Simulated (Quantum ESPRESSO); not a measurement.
# TiAu: energy over the lowest against total spin moment, fitted and tested on a withheld row

System: TiAu, 2 Ti and 2 Au in the cell, space group Pmma. Cell as run: a = 4.615, b = 2.955, c = 4.948 Å, angles 90.0, 90.0, 90.0°, 4 atoms. From the study “TiAu: energy against a fixed spin moment”.

Method: PBE; plane waves with GBRV 1.5 PBE potentials (Quantum ESPRESSO 7.5). Settings shared by all rows: cutoff 544.23 eV, 6×10×6 k-mesh, fermi-dirac occupations, smearing width 0.1 eV. All runs start parallel; opposed orders may lie lower.

Computed values, one withheld:

| total spin moment (μB a cell) | energy over the lowest (meV a cell) |
| --- | --- |
| 0 | 67.8 |
| 0.3 | ? |
| 0.6 | 47.8 |
| 0.9 | 33.0 |
| 1.2 | 18.1 |
| 1.5 | 5.5 |
| 1.7992 | 0.0 |
| 1.8 | 0.0 |
| 2.099 | 7.0 |
| 2.399 | 29.6 |
| 2.699 | 69.0 |
| 2.999 | 126.5 |

Q: Choose a law, fit it, and give the withheld energy over the lowest (total spin moment = 0.3 μB a cell).

**Law.** Time reversal makes the energy at fixed moment even in the moment, so it is expanded as a Landau series in M². In symbols, E = c0 + c2 M² + c4 M⁴ + c6 M⁶, with energy over the lowest in meV a cell.

**Fit.** Least squares on 11 rows gives c0 = 64.783, c2 = -43.368, c4 = 8.0654 and c6 = -0.27642.

| total spin moment (μB a cell) | computed | fit | computed − fit |
| --- | --- | --- | --- |
| 0 | 67.8 | 64.78 | 3.02 |
| 0.6 | 47.8 | 50.20 | -2.40 |
| 0.9 | 33.0 | 34.80 | -1.80 |
| 1.2 | 18.1 | 18.23 | -0.13 |
| 1.5 | 5.5 | 4.89 | 0.61 |
| 1.7992 | 0.0 | -0.46 | 0.46 |
| 1.8 | 0.0 | -0.46 | 0.46 |
| 2.099 | 7.0 | 6.63 | 0.37 |
| 2.399 | 29.6 | 29.64 | -0.04 |
| 2.699 | 69.0 | 70.01 | -1.01 |
| 2.999 | 126.5 | 126.05 | 0.45 |

The fit has a minimum at M = 1.8 μB a cell. 

**Prediction.** At total spin moment = 0.3 μB a cell the law predicts 60.95 meV a cell. The computed value is 61.1 meV a cell, 0.15 above the prediction (0.3 % of it). The row lies between fitted rows, so this is an interpolation. The miss is smaller than the rms residual of the fit, 1.36.

Wall times in the study that this comes from, which may hold more runs than are used here (Quantum ESPRESSO's pw.x, SCF, PBE, spin-polarised, TiAu, 4 atoms, k-mesh 6×10×6, cutoff 544.2 eV): 12 runs, 2 to 2.9 min each, on 4 MPI ranks of Arm Neoverse N1, shared host.

[Hosts, paths, dates, database ids (printed as entryN), source tags and the programs' standing remarks are cut or masked in the printed files.]

[Where a cell is said to come from a database of computed structures, the database is the Materials Project.]
